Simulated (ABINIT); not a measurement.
# Beyond one shot: BaTiO3 (P4mm), part 5 of 5

Wanted: G0W0 and self-consistent gaps of BaTiO3 (P4mm), with the cost of the cycles.

ABINIT 10.8.3; PBE and many-body steps on it, plane waves. Known limits of the many-body steps: not at the basis limit; no spin-orbit coupling; coarse k mesh.

So far. Step 26 (QSGW, cycle 8): Against the cycle before, the gap moves by +0.034 eV.

**29. QSGW, cycle 9**

This step: QSGW on PBE, plane waves, norm-conserving pseudopotentials.

Input file run.abi:

```
acell 3*1.0 Angstrom
rprim 
  3.990480000000 0.000000000000 0.000000000000
  0.000000000000 3.990480000000 0.000000000000
  0.000000000000 0.000000000000 4.023030000000
ntypat 3
znucl 56 22 8
natom 5
typat 1 2 3 3 3
xred 
  0.000000000000 0.000000000000 0.000000000000
  0.500000000000 0.500000000000 0.522000000000
  0.500000000000 0.500000000000 0.979000000000
  0.500000000000 0.000000000000 0.488000000000
  0.000000000000 0.500000000000 0.488000000000
pp_dirpath "pseudos"
pseudos "Ba.upf, Ti.upf, O.upf"
ecut 38
ngkpt 4 4 4
nshiftk 1
shiftk 0 0 0
kptopt 1
chksymbreak 0
istwfk *1
occopt 1
irdwfk 1
optdriver 4
nband 56
gwcalctyp 28
ecutsigx 38
symsigma 0
nkptgw 18
kptgw 
  0.0000000000 0.0000000000 0.0000000000
  0.2500000000 0.0000000000 0.0000000000
  0.5000000000 0.0000000000 0.0000000000
  0.2500000000 0.2500000000 0.0000000000
  0.5000000000 0.2500000000 0.0000000000
  0.5000000000 0.5000000000 0.0000000000
  0.0000000000 0.0000000000 0.2500000000
  0.2500000000 0.0000000000 0.2500000000
  0.5000000000 0.0000000000 0.2500000000
  0.2500000000 0.2500000000 0.2500000000
  0.5000000000 0.2500000000 0.2500000000
  0.5000000000 0.5000000000 0.2500000000
  0.0000000000 0.0000000000 0.5000000000
  0.2500000000 0.0000000000 0.5000000000
  0.5000000000 0.0000000000 0.5000000000
  0.2500000000 0.2500000000 0.5000000000
  0.5000000000 0.2500000000 0.5000000000
  0.5000000000 0.5000000000 0.5000000000
bdgw 
  12 26
  12 26
  12 26
  12 26
  12 26
  12 26
  12 26
  12 26
  12 26
  12 26
  12 26
  12 26
  12 26
  12 26
  12 26
  12 26
  12 26
  12 26
ecuteps 3.2
irdscr 1
ppmodel 1
irdqps 1
rhoqpmix 0.3
indata_prefix "in"
outdata_prefix "out"
tmpdata_prefix "tmp"
```

Launch:

```console
> OMP_NUM_THREADS=1 mpirun -n 4 abinit run.abi > log
```

Numbers of over 12 decimals in the logs are rounded to 6 here.

Output:

```text
.Version 10.8.3 of ABINIT. v10.8.2 released Aug 2026.

 Symmetries : space group P4 m m (# 99); Bravais tP (primitive tetrag.)
[... echo of the input left out ...]
== DATASET  1 ==================================================================
-   mpi_nproc: 4, omp_nthreads: 1 (-1 if OMP is not activated)

--- !DatasetInfo
iteration_state: {dtset: 1, }
dimensions: {natom: 5, nkpt: 18, mband: 56, nsppol: 1, nspinor: 1, nspden: 1, mpw: 4868, }
cutoff_energies: {ecut:  38.0, pawecutdg:  -1.0, }
[...]
.  kptgw no:  3; Maximum DeltaE = (  -0.005   0.001) for band index: 13
[...]
.  kptgw no: 17; Maximum DeltaE = (  -0.005   0.001) for band index: 12
.  kptgw no: 18; Maximum DeltaE = (  -0.019  -0.003) for band index: 10

== END DATASET(S) ==============================================================
================================================================================

 -outvars: echo values of variables after computation  --------
           etotal      0.0000000000E+00
            nband          56
             nkpt          18
          spgroup          99
 [... the other variables as echoed above ...]

 Calculation completed.
```

The job ended after 2.8 min (4 MPI ranks of Intel Xeon 6975P-C (Granite Rapids), shared host; peak memory 2.5 GiB).

Numbers from this step:

- quasiparticle gap on the mesh: 3.554 eV
- gap of the density functional on the mesh: 1.851 eV
- k of the valence top: 0.5, 0.5, 0.5
- k of the conduction bottom: 0, 0, 0
- least direct quasiparticle gap on the computed points: 3.967 eV

Against the cycle before, the gap moves by −0.023 eV.

**30. Screening, 4×4×4 mesh, 56 bands, screening to 87.1 eV**

This step: RPA screening on PBE, plane waves, norm-conserving pseudopotentials.

Input file run.abi:

```
acell 3*1.0 Angstrom
rprim 
  3.990480000000 0.000000000000 0.000000000000
  0.000000000000 3.990480000000 0.000000000000
  0.000000000000 0.000000000000 4.023030000000
ntypat 3
znucl 56 22 8
natom 5
typat 1 2 3 3 3
xred 
  0.000000000000 0.000000000000 0.000000000000
  0.500000000000 0.500000000000 0.522000000000
  0.500000000000 0.500000000000 0.979000000000
  0.500000000000 0.000000000000 0.488000000000
  0.000000000000 0.500000000000 0.488000000000
pp_dirpath "pseudos"
pseudos "Ba.upf, Ti.upf, O.upf"
ecut 38
ngkpt 4 4 4
nshiftk 1
shiftk 0 0 0
kptopt 1
chksymbreak 0
istwfk *1
occopt 1
irdwfk 1
optdriver 3
nband 56
ecuteps 3.2
inclvkb 2
awtr 1
symchi 1
gwcalctyp 28
mbpt_sciss 2.072 eV
nqptdm 1
qptdm 
  0 0 0
indata_prefix "in"
outdata_prefix "out"
tmpdata_prefix "tmp"
```

Output:

```text
.Version 10.8.3 of ABINIT. v10.8.2 released Aug 2026.

 Symmetries : space group P4 m m (# 99); Bravais tP (primitive tetrag.)
[... echo of the input left out ...]
== DATASET  1 ==================================================================
-   mpi_nproc: 4, omp_nthreads: 1 (-1 if OMP is not activated)

--- !DatasetInfo
iteration_state: {dtset: 1, }
dimensions: {natom: 5, nkpt: 18, mband: 56, nsppol: 1, nspinor: 1, nspden: 1, mpw: 4868, }
cutoff_energies: {ecut:  38.0, pawecutdg:  -1.0, }
[...]
[... chi0 elements left out ...]
 For q-point:  0.000010 0.000020 0.000030
  dielectric constant =   4.6899
  dielectric constant without local fields =   5.0432

  Average fulfillment of the sum rule on Im[epsilon] for q-point    1 :     41.74  [%]
[... wings left out ...]
== END DATASET(S) ==============================================================
================================================================================

 -outvars: echo values of variables after computation  --------
           etotal      0.0000000000E+00
            nband          56
             nkpt          18
          spgroup          99
 [... the other variables as echoed above ...]

 Calculation completed.
```

Run time: 9.5 s. Hardware: 4 MPI ranks; peak memory 1.2 GiB.

Numbers from this step:

```
ε∞ with local fields, on this mesh, along the program's q direction : 4.690
the same without local fields                                       : 5.043
plasma frequency                                                    : 29.34 eV
plane waves in the screening matrix                                 : 123
```

This screening uses the functional's bands under a rigid shift, the mean opening of the cycle before.

**31. Screening, 4×4×4 mesh, 56 bands, screening to 87.1 eV**

This step: RPA screening on PBE from quasiparticle energies and orbitals, plane waves, norm-conserving pseudopotentials.

run.abi, as its differences from that of step 30:

```diff
@@ -32,7 +32,23 @@
 symchi 1
+irdqps 1
 gwcalctyp 28
-mbpt_sciss 2.072 eV
-nqptdm 1
+nqptdm 17
 qptdm 
-  0 0 0
+  0.2500000000 0.0000000000 0.0000000000
+  0.5000000000 0.0000000000 0.0000000000
+  0.2500000000 0.2500000000 0.0000000000
+  0.5000000000 0.2500000000 0.0000000000
+  0.5000000000 0.5000000000 0.0000000000
+  0.0000000000 0.0000000000 0.2500000000
+  0.2500000000 0.0000000000 0.2500000000
+  0.5000000000 0.0000000000 0.2500000000
+  0.2500000000 0.2500000000 0.2500000000
+  0.5000000000 0.2500000000 0.2500000000
+  0.5000000000 0.5000000000 0.2500000000
+  0.0000000000 0.0000000000 0.5000000000
+  0.2500000000 0.0000000000 0.5000000000
+  0.5000000000 0.0000000000 0.5000000000
+  0.2500000000 0.2500000000 0.5000000000
+  0.5000000000 0.2500000000 0.5000000000
+  0.5000000000 0.5000000000 0.5000000000
 indata_prefix "in"
```

Input file mrgscr.stdin:

```
2
merged
q0_SCR
out_SCR
1
```

Launch:

```console
> OMP_NUM_THREADS=1 mpirun -n 4 abinit run.abi > log; mrgscr < mrgscr.stdin
```

Output:

```text
.Version 10.8.3 of ABINIT. v10.8.2 released Aug 2026.

 Symmetries : space group P4 m m (# 99); Bravais tP (primitive tetrag.)
[... echo of the input left out ...]
== DATASET  1 ==================================================================
-   mpi_nproc: 4, omp_nthreads: 1 (-1 if OMP is not activated)

--- !DatasetInfo
iteration_state: {dtset: 1, }
dimensions: {natom: 5, nkpt: 18, mband: 56, nsppol: 1, nspinor: 1, nspden: 1, mpw: 4868, }
cutoff_energies: {ecut:  38.0, pawecutdg:  -1.0, }
[...]
q-point number  1        q = ( 0.250000, 0.000000, 0.000000) [r.l.u.]
--------------------------------------------------------------------------------
[... chi0 elements left out ...]
  Average fulfillment of the sum rule on Im[epsilon] for q-point    2 :     61.80  [%]

--------------------------------------------------------------------------------
  q-point number  2        q = ( 0.500000, 0.000000, 0.000000) [r.l.u.]
--------------------------------------------------------------------------------
[... chi0 elements left out ...]
  Average fulfillment of the sum rule on Im[epsilon] for q-point    3 :     52.78  [%]

 [... 15 further q-points ...]
```

Run time: 30 s. Hardware: 4 MPI ranks; peak memory 1.1 GiB; 2 min of CPU time.

Numbers from this step:

| Item | Value |
| --- | --- |
| plasma frequency | 29.34 eV |
| plane waves in the screening matrix | 123 |

This screening reads the quasiparticle levels of the cycle before.

**32. QSGW, cycle 10**

This step: QSGW on PBE, plane waves, norm-conserving pseudopotentials.

run.abi, as its differences from that of step 31:

```diff
@@ -26,12 +26,10 @@
 irdwfk 1
-optdriver 3
+optdriver 4
 nband 56
-ecuteps 3.2
-inclvkb 2
-awtr 1
-symchi 1
-irdqps 1
 gwcalctyp 28
-nqptdm 17
-qptdm 
+ecutsigx 38
+symsigma 0
+nkptgw 18
+kptgw 
+  0.0000000000 0.0000000000 0.0000000000
   0.2500000000 0.0000000000 0.0000000000
@@ -53,2 +51,26 @@
   0.5000000000 0.5000000000 0.5000000000
+bdgw 
+  12 26
+  12 26
+  12 26
+  12 26
+  12 26
+  12 26
+  12 26
+  12 26
+  12 26
+  12 26
+  12 26
+  12 26
+  12 26
+  12 26
+  12 26
+  12 26
+  12 26
+  12 26
+ecuteps 3.2
+irdscr 1
+ppmodel 1
+irdqps 1
+rhoqpmix 0.3
 indata_prefix "in"
```

Launch:

```console
> OMP_NUM_THREADS=1 mpirun -n 4 abinit run.abi > log
```

Output:

```text
.Version 10.8.3 of ABINIT. v10.8.2 released Aug 2026.

 Symmetries : space group P4 m m (# 99); Bravais tP (primitive tetrag.)
[... echo of the input left out ...]
== DATASET  1 ==================================================================
-   mpi_nproc: 4, omp_nthreads: 1 (-1 if OMP is not activated)

--- !DatasetInfo
iteration_state: {dtset: 1, }
dimensions: {natom: 5, nkpt: 18, mband: 56, nsppol: 1, nspinor: 1, nspden: 1, mpw: 4868, }
cutoff_energies: {ecut:  38.0, pawecutdg:  -1.0, }
[...]
.  kptgw no:  3; Maximum DeltaE = (  -0.020  -0.001) for band index: 11
[...]
.  kptgw no: 17; Maximum DeltaE = (  -0.008  -0.001) for band index: 10
.  kptgw no: 18; Maximum DeltaE = (   0.001  -0.000) for band index: 12

== END DATASET(S) ==============================================================
================================================================================

 -outvars: echo values of variables after computation  --------
           etotal      0.0000000000E+00
            nband          56
             nkpt          18
          spgroup          99
 [... the other variables as echoed above ...]

 Calculation completed.
```

Elapsed: 2.9 min, on 4 MPI ranks; peak memory 2.5 GiB; 11 min of CPU time.

This step gave:

```yaml
quasiparticle_gap_on_the_mesh: 3.525 eV
gap_of_the_density_functional_on_the_mesh: 1.851 eV
k_of_the_valence_top: 0.5, 0.5, 0.5
k_of_the_conduction_bottom: 0, 0, 0
least_direct_quasiparticle_gap_on_the_computed_points: 3.939 eV
```

Against the cycle before, the gap moves by −0.029 eV.

**33. Screening, 4×4×4 mesh, 56 bands, screening to 87.1 eV**

This step: RPA screening on PBE, plane waves, norm-conserving pseudopotentials.

Input file run.abi:

```
acell 3*1.0 Angstrom
rprim 
  3.990480000000 0.000000000000 0.000000000000
  0.000000000000 3.990480000000 0.000000000000
  0.000000000000 0.000000000000 4.023030000000
ntypat 3
znucl 56 22 8
natom 5
typat 1 2 3 3 3
xred 
  0.000000000000 0.000000000000 0.000000000000
  0.500000000000 0.500000000000 0.522000000000
  0.500000000000 0.500000000000 0.979000000000
  0.500000000000 0.000000000000 0.488000000000
  0.000000000000 0.500000000000 0.488000000000
pp_dirpath "pseudos"
pseudos "Ba.upf, Ti.upf, O.upf"
ecut 38
ngkpt 4 4 4
nshiftk 1
shiftk 0 0 0
kptopt 1
chksymbreak 0
istwfk *1
occopt 1
irdwfk 1
optdriver 3
nband 56
ecuteps 3.2
inclvkb 2
awtr 1
symchi 1
gwcalctyp 28
mbpt_sciss 2.044 eV
nqptdm 1
qptdm 
  0 0 0
indata_prefix "in"
outdata_prefix "out"
tmpdata_prefix "tmp"
```

Output:

```text
.Version 10.8.3 of ABINIT. v10.8.2 released Aug 2026.

 Symmetries : space group P4 m m (# 99); Bravais tP (primitive tetrag.)
[... echo of the input left out ...]
== DATASET  1 ==================================================================
-   mpi_nproc: 4, omp_nthreads: 1 (-1 if OMP is not activated)

--- !DatasetInfo
iteration_state: {dtset: 1, }
dimensions: {natom: 5, nkpt: 18, mband: 56, nsppol: 1, nspinor: 1, nspden: 1, mpw: 4868, }
cutoff_energies: {ecut:  38.0, pawecutdg:  -1.0, }
[...]
[... chi0 elements left out ...]
 For q-point:  0.000010 0.000020 0.000030
  dielectric constant =   4.7012
  dielectric constant without local fields =   5.0560

  Average fulfillment of the sum rule on Im[epsilon] for q-point    1 :     41.69  [%]
[... wings left out ...]
== END DATASET(S) ==============================================================
================================================================================

 -outvars: echo values of variables after computation  --------
           etotal      0.0000000000E+00
            nband          56
             nkpt          18
          spgroup          99
 [... the other variables as echoed above ...]

 Calculation completed.
```

Wall time 9.3 s (4 MPI ranks); peak memory 1.2 GiB; 36 s of CPU time.

Numbers from this step:

* ε∞ with local fields, on this mesh, along the program's q direction: 4.701
* the same without local fields: 5.056
* plasma frequency: 29.34 eV
* plane waves in the screening matrix: 123

This screening uses the functional's bands under a rigid shift, the mean opening of the cycle before.

**34. Screening, 4×4×4 mesh, 56 bands, screening to 87.1 eV**

This step: RPA screening on PBE from quasiparticle energies and orbitals, plane waves, norm-conserving pseudopotentials.

run.abi, as its differences from that of step 33:

```diff
@@ -32,7 +32,23 @@
 symchi 1
+irdqps 1
 gwcalctyp 28
-mbpt_sciss 2.044 eV
-nqptdm 1
+nqptdm 17
 qptdm 
-  0 0 0
+  0.2500000000 0.0000000000 0.0000000000
+  0.5000000000 0.0000000000 0.0000000000
+  0.2500000000 0.2500000000 0.0000000000
+  0.5000000000 0.2500000000 0.0000000000
+  0.5000000000 0.5000000000 0.0000000000
+  0.0000000000 0.0000000000 0.2500000000
+  0.2500000000 0.0000000000 0.2500000000
+  0.5000000000 0.0000000000 0.2500000000
+  0.2500000000 0.2500000000 0.2500000000
+  0.5000000000 0.2500000000 0.2500000000
+  0.5000000000 0.5000000000 0.2500000000
+  0.0000000000 0.0000000000 0.5000000000
+  0.2500000000 0.0000000000 0.5000000000
+  0.5000000000 0.0000000000 0.5000000000
+  0.2500000000 0.2500000000 0.5000000000
+  0.5000000000 0.2500000000 0.5000000000
+  0.5000000000 0.5000000000 0.5000000000
 indata_prefix "in"
```

mrgscr.stdin is that of step 31.

Launch:

```console
> OMP_NUM_THREADS=1 mpirun -n 4 abinit run.abi > log; mrgscr < mrgscr.stdin
```

Output:

```text
.Version 10.8.3 of ABINIT. v10.8.2 released Aug 2026.

 Symmetries : space group P4 m m (# 99); Bravais tP (primitive tetrag.)
[... echo of the input left out ...]
== DATASET  1 ==================================================================
-   mpi_nproc: 4, omp_nthreads: 1 (-1 if OMP is not activated)

--- !DatasetInfo
iteration_state: {dtset: 1, }
dimensions: {natom: 5, nkpt: 18, mband: 56, nsppol: 1, nspinor: 1, nspden: 1, mpw: 4868, }
cutoff_energies: {ecut:  38.0, pawecutdg:  -1.0, }
[...]
q-point number  1        q = ( 0.250000, 0.000000, 0.000000) [r.l.u.]
--------------------------------------------------------------------------------
[... chi0 elements left out ...]
  Average fulfillment of the sum rule on Im[epsilon] for q-point    2 :     61.79  [%]

--------------------------------------------------------------------------------
  q-point number  2        q = ( 0.500000, 0.000000, 0.000000) [r.l.u.]
--------------------------------------------------------------------------------
[... chi0 elements left out ...]
  Average fulfillment of the sum rule on Im[epsilon] for q-point    3 :     52.76  [%]

 [... 15 further q-points ...]
```

Run time: 30 s. Hardware: 4 MPI ranks; peak memory 1.1 GiB.

This step gave:

```
plasma frequency                    : 29.34 eV
plane waves in the screening matrix : 123
```

This screening reads the quasiparticle levels of the cycle before.

**35. QSGW, cycle 11**

This step: QSGW on PBE, plane waves, norm-conserving pseudopotentials.

run.abi, as its differences from that of step 34:

```diff
@@ -26,12 +26,10 @@
 irdwfk 1
-optdriver 3
+optdriver 4
 nband 56
-ecuteps 3.2
-inclvkb 2
-awtr 1
-symchi 1
-irdqps 1
 gwcalctyp 28
-nqptdm 17
-qptdm 
+ecutsigx 38
+symsigma 0
+nkptgw 18
+kptgw 
+  0.0000000000 0.0000000000 0.0000000000
   0.2500000000 0.0000000000 0.0000000000
@@ -53,2 +51,26 @@
   0.5000000000 0.5000000000 0.5000000000
+bdgw 
+  12 26
+  12 26
+  12 26
+  12 26
+  12 26
+  12 26
+  12 26
+  12 26
+  12 26
+  12 26
+  12 26
+  12 26
+  12 26
+  12 26
+  12 26
+  12 26
+  12 26
+  12 26
+ecuteps 3.2
+irdscr 1
+ppmodel 1
+irdqps 1
+rhoqpmix 0.3
 indata_prefix "in"
```

Launch:

```console
> OMP_NUM_THREADS=1 mpirun -n 4 abinit run.abi > log
```

Output:

```text
.Version 10.8.3 of ABINIT. v10.8.2 released Aug 2026.

 Symmetries : space group P4 m m (# 99); Bravais tP (primitive tetrag.)
[... echo of the input left out ...]
== DATASET  1 ==================================================================
-   mpi_nproc: 4, omp_nthreads: 1 (-1 if OMP is not activated)

--- !DatasetInfo
iteration_state: {dtset: 1, }
dimensions: {natom: 5, nkpt: 18, mband: 56, nsppol: 1, nspinor: 1, nspden: 1, mpw: 4868, }
cutoff_energies: {ecut:  38.0, pawecutdg:  -1.0, }
[...]
.  kptgw no:  3; Maximum DeltaE = (   0.005   0.000) for band index:  3
[...]
.  kptgw no: 17; Maximum DeltaE = (   0.005  -0.000) for band index: 14
.  kptgw no: 18; Maximum DeltaE = (   0.007   0.002) for band index:  1

== END DATASET(S) ==============================================================
================================================================================

 -outvars: echo values of variables after computation  --------
           etotal      0.0000000000E+00
            nband          56
             nkpt          18
          spgroup          99
 [... the other variables as echoed above ...]

 Calculation completed.
```

It took 2.8 min on 4 MPI ranks; peak memory 2.5 GiB.

Numbers from this step:

| Item | Value |
| --- | --- |
| quasiparticle gap on the mesh | 3.515 eV |
| gap of the density functional on the mesh | 1.851 eV |
| k of the valence top | 0.5, 0.5, 0.5 |
| k of the conduction bottom | 0, 0, 0 |
| least direct quasiparticle gap on the computed points | 3.929 eV |

Against the cycle before, the gap moves by −0.010 eV.

**36. Side by side**

Times are wall times on 4 MPI ranks of Intel Xeon 6975P-C (Granite Rapids), shared host, good to a factor of about two. A run's time includes the screening step that it read.

| run | mesh | bands | screening cutoff (eV) | DFT gap (eV) | gap on the mesh (eV) | direct (eV) | ε∞ used | time |
| --- | --- | --- | --- | --- | --- | --- | --- | --- |
| G0W0 | 4×4×4 | 56 | 87.1 | 1.851 | 3.433 | 3.791 | 5.85 | 44 s |
| QSGW, cycle 1 | 4×4×4 | 56 | 87.1 | 1.851 | 3.872 | 4.230 | 5.85 | 3.5 min |
| QSGW, cycle 2 | 4×4×4 | 56 | 87.1 | 1.851 | 4.279 | 4.637 | 4.57 | 3.5 min |
| QSGW, cycle 3 | 4×4×4 | 56 | 87.1 | 1.851 | 3.890 | 4.289 | 4.44 | 3.5 min |
| QSGW, cycle 4 | 4×4×4 | 56 | 87.1 | 1.851 | 3.479 | 3.901 | 4.57 | 3.5 min |
| QSGW, cycle 5 | 4×4×4 | 56 | 87.1 | 1.851 | 3.348 | 3.774 | 4.72 | 3.5 min |
| QSGW, cycle 6 | 4×4×4 | 56 | 87.1 | 1.851 | 3.434 | 3.852 | 4.77 | 3.5 min |
| QSGW, cycle 7 | 4×4×4 | 56 | 87.1 | 1.851 | 3.543 | 3.955 | 4.74 | 3.5 min |
| QSGW, cycle 8 | 4×4×4 | 56 | 87.1 | 1.851 | 3.577 | 3.989 | 4.69 | 3.4 min |
| QSGW, cycle 9 | 4×4×4 | 56 | 87.1 | 1.851 | 3.554 | 3.967 | 4.68 | 3.4 min |
| QSGW, cycle 10 | 4×4×4 | 56 | 87.1 | 1.851 | 3.525 | 3.939 | 4.69 | 3.5 min |
| QSGW, cycle 11 | 4×4×4 | 56 | 87.1 | 1.851 | 3.515 | 3.929 | 4.70 | 3.5 min |

**37. Outcome**

```yaml
g0w0: 3.433 eV
qsgw_cycle_1: 3.872 eV
qsgw_cycle_2: 4.279 eV
qsgw_cycle_3: 3.890 eV
qsgw_cycle_4: 3.479 eV
qsgw_cycle_5: 3.348 eV
qsgw_cycle_6: 3.434 eV
qsgw_cycle_7: 3.543 eV
qsgw_cycle_8: 3.577 eV
qsgw_cycle_9: 3.554 eV
qsgw_cycle_10: 3.525 eV
qsgw_cycle_11: 3.515 eV
known_limits: not at the basis limit; no spin-orbit coupling; coarse k mesh
```

**Reading.** Only the bands that the input lists are updated; the others, empty or deep, keep the functional's energies or take a rigid shift. QSGW ends at 3.52 eV, +0.08 eV from G0W0, after 11 cycles that took 38 min beside the first screening; the last moved the gap by 0.010 eV. Bands and cutoff are finite, so the gap is not at the basis limit. The miss can reach some tenths of an eV and take either sign; the mesh is an error of its own. The 4×4×4 mesh is coarse for this cell, which bears on the long-range parts of exchange and screening. In the updated screening the q = 0 part is built from Kohn-Sham bands under a rigid shift, the other q from the quasiparticle levels. The many-body steps are scalar-relativistic: spin-orbit coupling is not in them.

[Paths, hosts, dates, memory and timing lines, banners, echoed tables and standing remarks are left out of the program output.]

[Logs are printed without paths, hosts, clocks, repeated set-up lines and the standing remarks that a program may print on its own settings, such as how far it seeks lower states.]

[Runs of the session that timed out or met a known fault of the program may be left out.]

[Hosts, paths, dates, database ids (printed as entryN), source tags and the programs' standing remarks are cut or masked in the printed files.]

[G0W0 gaps are taken among the corrected bands and points alone; a level outside them can change the order at an edge.]

[Where the unnamed code stands beside ABINIT at settings called matched, ABINIT's density can come from a denser mesh and the files from another edition; pairs whose starting gaps differed by over 0.03 eV were left out, so agreement reads better than it is.]
